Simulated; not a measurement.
**LiMnO2: the g tensor from first principles**

What g values does LiMnO2 have, along which axes, and how far do they hang on the level of theory?

Calculated with an electronic-structure code; DFT, PBE+U, plane-wave PAW, PAW set soft_2, collinear spin, scalar-relativistic.

**1. The structure**

It takes space group Pmmn (No. 59, orthorhombic). The conventional cell has a = 2.808 Å, b = 4.574 Å, c = 5.752 Å, α = 90.00°, β = 90.00°, γ = 90.00°. Nearest to Mn lie 6 O at 1.90 to 2.30 Å. Nearest to O lie 4 Mn at 1.95 to 2.30 Å and 2 Li at 2.16 Å. Nearest to O lie 2 Mn at 1.90 Å and 4 Li at 2.04 to 2.29 Å. Li has 6 O at 2.04 to 2.29 Å nearest. Farther neighbours and most contacts between anions are not listed.

The structure is an entry of the Crystallography Open Database.

The 2 Mn moments of the cell that is run start parallel. In a paramagnet exchange averages the ions' tensors into one line, which the cell's tensor stands for; it tells nothing where the spins pair up instead.

**2. The main run**

One collinear run gives the spin density, also at the nuclei; a second pass then couples the two spin channels by spin-orbit coupling for several directions of the moment, which gives orbital moments and direction energies. U = 4 eV on Mn is meant to offset the tendency of semilocal functionals to spread the spin.

input.yaml reads:

```yaml
crystal:
  lattice:
    - [2.808, 0.0, 0.0]
    - [0.0, 4.574, 0.0]
    - [0.0, 0.0, 5.752]
  atoms:
    - { symbol: Mn, position: [0.5, 0.5, 0.36523], spin: 4.0 }
    - { symbol: Mn, position: [0.0, 0.0, 0.63477], spin: 4.0 }
    - { symbol: O, position: [0.5, 0.0, 0.4007] }
    - { symbol: O, position: [0.0, 0.5, 0.5993] }
    - { symbol: O, position: [0.5, 0.0, 0.8577] }
    - { symbol: O, position: [0.0, 0.5, 0.1423] }
    - { symbol: Li, position: [0.5, 0.5, 0.8839] }
    - { symbol: Li, position: [0.0, 0.0, 0.1161] }
magnetization:
  spin_polarized: true
kpoints:
  mp_grid: { grid: [6, 4, 3] }
scf:
  lower_state_search: "off"
  occupations: { method: fermi_dirac, width: 0.01 }
hamiltonian:
  xc: pbe
  hubbard: [{ species: Mn, l: d, u_eff: 4 }]
output:
  efg:
    contact_densities: true
    quadrupole_moments_barn: { Mn: 0.33, O: -0.02558, Li: -0.0401 }
  forces: true
  eigenstates:
    nscf_kmesh: { grid: [6, 4, 3] }
    top_band: c43
    magnetocrystalline_anisotropy:
      directions:
# [... lines on directions and stored grids left out ...]
```

On the command line:

```bash
dft run input.yaml --threads 2 --pin off --max-ram 5120MiB --backend cpu --events-out ev --progress --plain --runs-dir out
```

Numbers of over 12 decimals in the logs are rounded to 6 here.

What it wrote:

```text
[...]
Engine: dft, aarch64-unknown-linux-gnu
Pseudopotentials: kind: paw
Pseudopotential: Mn, paw, valence charge 15, recommended cutoff 420 eV (normal), Mn.paw
Pseudopotential: O, paw, valence charge 6, recommended cutoff 420 eV (normal), O.paw
Pseudopotential: Li, paw, valence charge 3, recommended cutoff 420 eV (normal), Li.paw
Functional definition: PBE
  parameter kappa = 0.804
  parameter beta = 0.066725
  exchange = pbe_x(kappa = kappa, mu = beta*pi^2/3)
  correlation = pbe_c(beta = beta)
Crystal: 8 atoms, lattice volume = 73.877 Å³
Basis set: ecut = 420 eV, 1437 PW (Γ), exchange–correlation on 40×64×80 points (8 copies of the dense FFT grid, shifted against one another)
Bands: 42, of which v1, the nominal top of the filled ones, is band 30 counted from 1 (29 counted from 0)
Symmetry: 8 space group operations
Space group: Pmmn (ITA 59), of the structure as read, at distance tolerance 4.2e-5 Å
Magnetic group: BNS 59.405 (UNI 503), of the structure as read, at distance tolerance 4.2e-5 Å
k-points: 24 of 72
Non-local potential: Mn, projectors of the file, l = 0: 3, l = 1: 2, l = 2: 3, l = 3: 1
Non-local potential: O, projectors of the file, l = 0: 2, l = 1: 2, l = 2: 1
Non-local potential: Li, projectors of the file, l = 0: 3, l = 1: 2, l = 2: 1
PAW form: soft (Blöchl's): semilocal exchange-correlation on the pseudo side does not see the compensation charge
PAW one-centre angular grid: Mn, 590 points (default); XC on 64 Gauss nodes
PAW one-centre angular grid: O, 110 points (default); XC on 64 Gauss nodes
PAW one-centre angular grid: Li, 110 points (default); XC on 64 Gauss nodes
Initial density: superposition of atomic densities (chi_scale 0.1, normalization cell, long waves kept (reshape's long-wave potential 0.25 eV rms))
Starting moments: Σ|m| = 8 μB on 2 of 8 sites
Initial wavefunctions: pseudopotential atomic-orbital guess
Functional: x = pbe(κ = 0.804, μ = 0.219515), c = pbe(β = 0.066725)
SCF iter   1: F=—  HF=-10481.501897 eV  |F-HF|=—  |Δ(HF+E_count)|=         —  Δρ=1.30e-1 (↑1.30e-1 ↓8.41e-2)  dr2=2.94e1  dr2_m=7.98e-1  M=8.000 μB ∫|m|=8.276 μB  β_m=0.30  ethr=3.10e-3  ⟨swp⟩=5.9  Hψ=7064  notcnv=0
preconditioner: auto → Resta (q_TF=auto, 2.635 Å⁻¹)  ε∞=5.8  [insulator: Δε(μ)=0.050 eV  Ē_g=12.499 eV  σ=0.010 eV  W_gap=0.55  n_scr=24 (ndim 8)  ℏωp=27.3 eV  f_vac=0.000  D(μ)=3.44/eV (n_scr^D=34)  ε∞_Penn≈5.8]
spin=Collinear: Resta preconditioning applied to the charge; magnetization (m = ρ↑ − ρ↓) channel mixes plain (no charge-response kernel on spin).
SCF iter   2: F=—  HF=-10477.168432 eV  |F-HF|=—  |Δ(HF+E_count)|=    4.33e0  Δρ=4.42e-2 (↑4.42e-2 ↓2.92e-2)  dr2=1.17e0  dr2_m=5.52e-1  M=8.000 μB ∫|m|=8.583 μB  β_m=0.30  ethr=3.10e-3  ⟨swp⟩=3.4  Hψ=4636  notcnv=0  defer=189
Mixer restart at iter 2: flushing history
spin-set hold released at iteration 2 (the charge has settled, or the pull on large starting moments outlasts its swing): the magnetisation degrees of freedom join the quasi-Newton model from the next iteration; the mixer history was flushed
SCF iter   3: F=—  HF=-10477.427867 eV  |F-HF|=—  |Δ(HF+E_count)|=   2.59e-1  Δρ=3.09e-2 (↑3.09e-2 ↓1.92e-2)  dr2=5.07e-1  dr2_m=2.63e-1  M=8.000 μB ∫|m|=8.536 μB  β_m=0.62  ethr=1.96e-3  ⟨swp⟩=2.3  Hψ=2690  notcnv=0  defer=198
SCF iter   4: F=—  HF=-10477.999974 eV  |F-HF|=—  |Δ(HF+E_count)|=   5.72e-1  Δρ=1.12e-2 (↑1.12e-2 ↓4.27e-3)  dr2=1.15e-1  dr2_m=1.67e-2  M=8.000 μB ∫|m|=8.379 μB  β_m=0.80  ethr=8.45e-4  ⟨swp⟩=2.7  Hψ=3794  notcnv=0  defer=198
SCF iter   5: F=—  HF=-10478.041678 eV  |F-HF|=—  |Δ(HF+E_count)|=   4.17e-2  Δρ=5.97e-3 (↑3.40e-3 ↓5.97e-3)  dr2=3.90e-2  dr2_m=2.62e-3  M=8.000 μB ∫|m|=8.327 μB  β_m=0.75  ethr=1.91e-4  ⟨swp⟩=3.0  Hψ=4128  notcnv=0  defer=198
SCF iter   6: F=—  HF=-10478.037916 eV  |F-HF|=—  |Δ(HF+E_count)|=   3.76e-3  Δρ=2.30e-3 (↑1.76e-3 ↓2.30e-3)  dr2=2.25e-3  dr2_m=1.76e-3  M=8.000 μB ∫|m|=8.293 μB  β_m=0.78  ethr=6.50e-5  ⟨swp⟩=2.9  Hψ=3900  notcnv=0  defer=199
SCF iter   7: F=—  HF=-10478.039193 eV  |F-HF|=—  |Δ(HF+E_count)|=   1.28e-3  Δρ=1.09e-3 (↑3.04e-4 ↓1.09e-3)  dr2=6.31e-4  dr2_m=2.66e-4  M=8.000 μB ∫|m|=8.275 μB  β_m=0.89  ethr=3.75e-6  ⟨swp⟩=2.2  Hψ=3505  notcnv=0  defer=199
SCF iter   8: F=—  HF=-10478.039499 eV  |F-HF|=—  |Δ(HF+E_count)|=   3.06e-4  Δρ=3.31e-4 (↑3.31e-4 ↓1.94e-4)  dr2=1.20e-4  dr2_m=1.21e-5  M=8.000 μB ∫|m|=8.263 μB  β_m=0.83  ethr=1.05e-6  ⟨swp⟩=2.3  Hψ=3194  notcnv=0  defer=199
SCF iter   9: F=—  HF=-10478.039492 eV  |F-HF|=—  |Δ(HF+E_count)|=   6.16e-6  Δρ=1.45e-4 (↑1.45e-4 ↓9.27e-5)  dr2=3.02e-5  dr2_m=1.28e-6  M=8.000 μB ∫|m|=8.261 μB  β_m=0.75  ethr=2.00e-7  ⟨swp⟩=2.0  Hψ=2924  notcnv=0  defer=199
SCF iter  10: F=—  HF=-10478.039486 eV  |F-HF|=—  |Δ(HF+E_count)|=   5.94e-6  Δρ=2.88e-5 (↑2.88e-5 ↓1.36e-5)  dr2=6.06e-7  dr2_m=1.31e-7  M=8.000 μB ∫|m|=8.260 μB  β_m=0.87  ethr=5.04e-8  ⟨swp⟩=2.1  Hψ=2560  notcnv=0  defer=199
SCF iter  11: F=—  HF=-10478.039487 eV  |F-HF|=—  |Δ(HF+E_count)|=   2.57e-7  Δρ=8.71e-6 (↑6.08e-6 ↓8.71e-6)  dr2=1.12e-7  dr2_m=9.06e-9  M=8.000 μB ∫|m|=8.260 μB  β_m=0.94  ethr=1.67e-10  ⟨swp⟩=13.9  Hψ=13224  notcnv=0
SCF iter  12: F=-10478.039487 eV  HF=-10478.039487 eV  |F-HF|=5.57e-10  |Δ(HF+E_count)|=   1.97e-8  Δρ=1.51e-6 (↑1.51e-6 ↓7.29e-7)  dr2=2.12e-9  dr2_m=3.18e-10  M=8.000 μB ∫|m|=8.260 μB  ethr=1.67e-10  ⟨swp⟩=6.7  Hψ=9430  notcnv=0
SCF 1 converged in 12 iterations: F = -10478.039487 eV  dr2 = 2.12e-9
  greatest PAW one-centre occupation: 1.002 electrons in one spin orbital (limit 2), on the Mn atom at site 1 (counted from 0), in its partial waves of l = 1
NSCF: frozen V_eff on 24 k-points
Magnetocrystalline anisotropy: 0 of 24 k-points coupled
Magnetocrystalline anisotropy: 24 of 24 k-points coupled
SCF converged after 12 iterations
Magnetization: 8.0000 μB (34.0000 up, 26.0000 down)
Absolute magnetization: 8.2744 μB (∫|ρ↑−ρ↓|, with the PAW one-centre terms)
Spin contamination: 0.1056 ħ² per cell (⟨S²⟩ above its minimum at these occupations)
Per-site moments (μB) at R_I (Å): [(3.299652, 0.784346), (3.299652, 0.784346), (0.073893, 0.802408), (0.073893, 0.802408), (-0.00215294, 0.784346), (-0.00215294, 0.784346), (-0.00153907, 0.843394), (-0.00153907, 0.843394)]
Free energy (F): -10478.039487 eV
Harris-Foulkes:  -10478.039487 eV  (|F-HF|=5.57e-10)
Internal energy: -10478.039487 eV  (E = F + TS)
E sigma→0 (E₀):  -10478.039487 eV
Fermi energy:    10.134639 eV
[...]
--- Forces (eV/Å), atoms counted from 1 ---
  atom   1  Mn     0.00000000    -0.00000000    -0.02431035
  atom   2  Mn     0.00000000     0.00000000     0.02431035
  atom   3  O      0.00000000    -0.00000000    -0.37001357
  atom   4  O      0.00000000     0.00000000     0.37001357
  atom   5  O      0.00000000     0.00000000     0.59335376
  atom   6  O      0.00000000    -0.00000000    -0.59335376
  atom   7  Li     0.00000000    -0.00000000    -0.01571397
  atom   8  Li     0.00000000     0.00000000     0.01571397
  max |Σ_I F_I| component: 0.00e0 eV/Å
--- PAW observables at the nuclei: V_zz in 10²¹ V/m², potentials from the cell's mean, atoms counted from 1 ---
  atom   1  Mn V_zz =    -1.403346   η = 0.2437   by run symmetry: allowed   C_q = -11.1978 MHz
            electrostatic potential = -3027.728160 V   contact ρ = 87794.278122 e/Å³   contact ρ_s (e/Å³): all electrons -1.307905, valence +6.861894
  atom   2  Mn V_zz =    -1.403346   η = 0.2437   by run symmetry: allowed   C_q = -11.1978 MHz
            electrostatic potential = -3027.728160 V   contact ρ = 87794.278122 e/Å³   contact ρ_s (e/Å³): all electrons -1.307905, valence +6.861894
  atom   3  O  V_zz =    -2.414318   η = 0.0337   by run symmetry: allowed   C_q = +1.4933 MHz
            electrostatic potential = -623.878117 V   contact ρ = 2156.984531 e/Å³   contact ρ_s (e/Å³): all electrons +1.127170, valence +1.222258
  atom   4  O  V_zz =    -2.414318   η = 0.0337   by run symmetry: allowed   C_q = +1.4933 MHz
            electrostatic potential = -623.878117 V   contact ρ = 2156.984531 e/Å³   contact ρ_s (e/Å³): all electrons +1.127170, valence +1.222258
  atom   5  O  V_zz =    -4.578386   η = 0.4683   by run symmetry: allowed   C_q = +2.8318 MHz
            electrostatic potential = -624.027700 V   contact ρ = 2156.468280 e/Å³   contact ρ_s (e/Å³): all electrons +0.037769, valence +0.037697
  atom   6  O  V_zz =    -4.578386   η = 0.4683   by run symmetry: allowed   C_q = +2.8318 MHz
            electrostatic potential = -624.027700 V   contact ρ = 2156.468280 e/Å³   contact ρ_s (e/Å³): all electrons +0.037769, valence +0.037697
[...]
--- Band table (eV; the first three rows and the last of 48) ---
[...]
Occupation matrices written to <dir>
```

Wall time 78 s (2 threads of Arm Neoverse V1, shared host); peak memory 0.53 GiB; 2.6 min of CPU time.

The cell carries 8.00 μB, S = 2 on each ion. Mn (atom 2) has 6 O at 1.90 to 2.30 Å round it and 3.30 μB in its sphere.

The spin-orbit pass, by direction of the magnetisation (its table summed over the atoms):

```
direction  energy (meV)  orbital moment (μB)  on atom 1 (μB)
  [1 0 0]        0.0000              -0.0043         -0.0040
  [0 1 0]       -1.9529              -0.0352         -0.0232
  [0 0 1]       -0.0767              -0.0034         -0.0036
  [1 1 0]       -0.9770              -0.0197         -0.0136
  [1 0 1]       -0.0393              -0.0038         -0.0038
  [0 1 1]       -1.0153              -0.0193         -0.0134
  [1 1 1]       -0.6774              -0.0143         -0.0103
```

With g(n) = 2.0023 + L(n)/S, L and S summed over the cell's ions (S = 4), fitted to a symmetric tensor and averaged over the point group, the principal values are:

```
     g  axis x  axis y  axis z
1.9935    0.00    1.00    0.00
2.0013    1.00    0.00    0.00
2.0015    0.00    0.00    1.00
```

The direction energies per ion, fitted to a tensor and divided by S(S − 1/2), give D = -2.57 cm⁻¹ (-77.2 GHz), E = -0.0515 cm⁻¹ (-1.55 GHz).

Contact couplings, A_iso = (4μ₀/3h) μB g_N μN ρ_s(0)/2S, with the ion's S:

```
atom  nucleus  atoms with this value  A_iso (MHz)
   1     ⁵⁵Mn                      2        -53.5
   3      ¹⁷O                      2        -25.3
   5      ¹⁷O                      2         -0.8
   7      ⁷Li                      2          0.2
```

The ion's own value rests on core polarisation and comes out too small in this program at this level.

**3. Levels and settings side by side**

No level is known beforehand to be right for these quantities, so the functional, U, numerical settings and the datasets are varied. All functionals run on PAW datasets made for PBE.

Times are on 2 threads of Arm Neoverse V1, shared host.

```
                         run   mesh  time  moment (μB)      g₁      g₂      g₃  D (MHz)  A_iso ⁵⁵Mn (MHz)  A_iso ¹⁷O (MHz)
               PBE+U Mn 4 eV  6×4×3  78 s         4.00  1.9935  2.0013  2.0015   -77156             -53.5            -25.3
                         PBE  6×4×3  77 s         4.00  1.9928  2.0018  2.0021   -96960             -37.6            -32.4
               PBE+U Mn 2 eV  6×4×3  78 s         4.00  1.9931  2.0016  2.0018   -84602             -46.4            -28.6
PBE+U Mn 4 eV, cutoff 350 eV  6×4×3  75 s         4.00  1.9935  2.0013  2.0015   -77012             -53.9            -25.2
            PBEsol+U Mn 4 eV  6×4×3  79 s         4.00  1.9932  2.0012  2.0014   -78215             -57.8            -24.4
 PBE+U Mn 4 eV, JTH datasets  6×4×3  77 s         4.00  1.9925  2.0006  2.0008   -77465             -49.8            -25.3
```

**4. A run with a fault**

One setting is now spoilt on purpose, to see whether the program objects and how far the results move.

Edit input.yaml of step 2 so:

```diff
@@ -31,3 +31,3 @@
     nscf_kmesh: { grid: [6, 4, 3] }
-    top_band: c43
+    top_band: c8
     magnetocrystalline_anisotropy:
```

What it wrote:

```text
[...]
[... 10 set-up lines as in the run before ...]
Crystal: 8 atoms, lattice volume = 73.877 Å³
Basis set: ecut = 420 eV, 1437 PW (Γ), exchange–correlation on 40×64×80 points (8 copies of the dense FFT grid, shifted against one another)
Bands: 42, of which v1, the nominal top of the filled ones, is band 30 counted from 1 (29 counted from 0)
[... 2 set-up lines as in the run before ...]
[...]
atom   1  Mn V_zz =    -1.403347   η = 0.2437   by run symmetry: allowed   C_q = -11.1978 MHz
            electrostatic potential = -3027.728160 V   contact ρ = 87794.278127 e/Å³   contact ρ_s (e/Å³): all electrons -1.307906, valence +6.861893
  atom   2  Mn V_zz =    -1.403347   η = 0.2437   by run symmetry: allowed   C_q = -11.1978 MHz
            electrostatic potential = -3027.728160 V   contact ρ = 87794.278127 e/Å³   contact ρ_s (e/Å³): all electrons -1.307906, valence +6.861893
[...]
atom   4  O  V_zz =    -2.414319   η = 0.0337   by run symmetry: allowed   C_q = +1.4933 MHz
            electrostatic potential = -623.878116 V   contact ρ = 2156.984531 e/Å³   contact ρ_s (e/Å³): all electrons +1.127170, valence +1.222257
[...]
--- Band table (eV; the first three rows and the last of 48) ---
[...]
Occupation matrices written to <dir>
Error: eigenstates: no magnetocrystalline anisotropy is made: the bands end 5.8 eV over the Fermi level, and the spin–orbit coupling is known for bands that end 20 eV over it or higher: raise output.eigenstates.top_band. The table stands
[key lines of the parts left out:]
SCF converged after 12 iterations
Magnetization: 8.0000 μB (34.0000 up, 26.0000 down)
Free energy (F): -10478.039487 eV
Fermi energy:    10.134639 eV
```

Wall time 12 s (2 threads); peak memory 0.5 GiB.

The run ended with the error above. The fault: the empty bands end far under 20 eV over the Fermi level. The fix: ask for empty bands up to 20 eV above the Fermi level.

**5. Summary of results**

| Property | Result |
| --- | --- |
| spin | S = 2 on Mn (as for Mn³⁺ high-spin d⁴), 6 O at 1.90 to 2.30 Å |
| g | 1.9935, 2.0013, 2.0015 |
| D | -2.57 cm⁻¹ (-77.2 GHz) |
| E | -0.0515 cm⁻¹ (-1.55 GHz) |
| A_iso on Mn, atom 1 | -53.5 MHz (⁵⁵Mn) |
| A_iso on O, atom 3 | -25.3 MHz (¹⁷O) |
| A_iso on O, atom 5 | -0.8 MHz (¹⁷O), unsettled: -3.3 to 0.0 over the runs |
| A_iso on Li, atom 7 | 0.2 MHz (⁷Li), unsettled: 0.2 to 0.9 over the runs |

As a paramagnet of local spins, LiMnO2 has S = 2 on each ion and g = 1.9935, 2.0013, 2.0015, with D = -2.57 cm⁻¹ (-77.2 GHz) (PBE+U Mn 4 eV); the run puts the contact coupling on Mn at -53 MHz. The shift is negative along some axes (-0.009), as in a shell less than half full, and near zero or slightly positive along others (-0.001). D < 0: the spin prefers the main axis. The mean g shift is -0.003 at U = 0 eV, -0.004 at U = 2 eV and -0.004 at U = 4 eV. The run with cutoff 350 eV moves g by less than 0.0001. Over the levels the principal g values move by up to 0.0008. Other datasets (JTH, at their own cutoff of 1380 eV) move it by 0.0011. The ion's own sphere gives a mean shift of -0.005 against -0.004 for the cell: the other atoms hold an orbital moment of opposite sign that cancels part of the ion's. Over the levels whose D holds up it spans -3.23 cm⁻¹ (-97 GHz) to -2.57 cm⁻¹ (-77.2 GHz). Orbital moments are counted in the atomic spheres alone. The contact coupling of a d ion comes from core polarisation, which the runs underestimate, at times by more than half, by the functional and perhaps by the program's treatment of the core; the orbital part of the hyperfine coupling isn't included. The parallel pattern is a device, not a claim about the crystal's order. In it the couplings also hold the fields sent by neighbouring ions, which cancel in part in other patterns, so they aren't those of a dilute ion. In a concentrated magnet the direction energies also hold anisotropic exchange.

[Logs are printed without paths, hosts, clocks, repeated set-up lines and the standing remarks that a program may print on its own settings, such as how far it seeks lower states.]

[Hosts, paths, dates, database ids (printed as entryN), source tags and the programs' standing remarks are cut or masked in the printed files.]

[A later check with an all-electron program, on Mn²⁺ in one crystal, gave about the same coupling, so for Mn the shortfall against experiment is probably not the program's treatment of the core; other ions were not checked so.]
